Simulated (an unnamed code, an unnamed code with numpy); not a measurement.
```json
{"subject": "CSO: band edges, effective masses and transport", "lattice_ang": [[3.2495, 1.8761, 1.9953], [-3.2495, 1.8761, 1.9953], [-0.0, -3.7522, 1.9953]], "atoms": [["C", 0.7988, 0.7988, 0.7988], ["S", 0.5378, 0.5378, 0.5378], ["O", 0.9936, 0.9936, 0.9936]], "method": "DFT PBEsol, scalar-relativistic, plane waves, PAW; PAW set soft_1", "program": "unnamed code and the unnamed code with numpy post-processing", "settings_of_one_run": "cutoff 420 eV, 6×6×6 k-mesh, fixed occupations, PAW set soft 1", "cost": "8 runs, 36 s in all on 4 threads of Arm Neoverse V2, shared host (the runs of this entry)", "notes": "At 300 K and 1e18 cm⁻³ the electrons give a Lorenz number of 2.16e-8 V²/K², against 1.86e-8 for one parabolic band: non-parabolic or further bands raise it, and so does an edge that the interpolation resolves poorly, so the value is rough. Semilocal functionals usually give gaps that are too small, and light masses that are too light along with them.", "results": {"gap": "4.841 eV, indirect", "valence_band_maximum": "L", "conduction_band_minimum": "k = (0.09, 0.09, -0.13)", "electron_masses_m": "1.07, 1.9, 3.99", "electron_valleys": "6", "hole_masses_m": "2.84, 5.15, 12.9", "hole_valleys": "3", "seebeck_coefficient_at_300_k_n_type_1e19_cm_minus3_x_y_z": "-517, -517, -564 µV/K", "seebeck_coefficient_at_300_k_p_type_1e19_cm_minus3_x_y_z": "596, 596, 634 µV/K"}}
```

[Launcher and loader lines and one remark on files are left out of these logs.]

[Logs are printed without paths, hosts, clocks, repeated set-up lines and the standing remarks that a program may print on its own settings, such as how far it seeks lower states.]

[Hosts, paths, dates, database ids (printed as entryN), source tags and the programs' standing remarks are cut or masked in the printed files.]
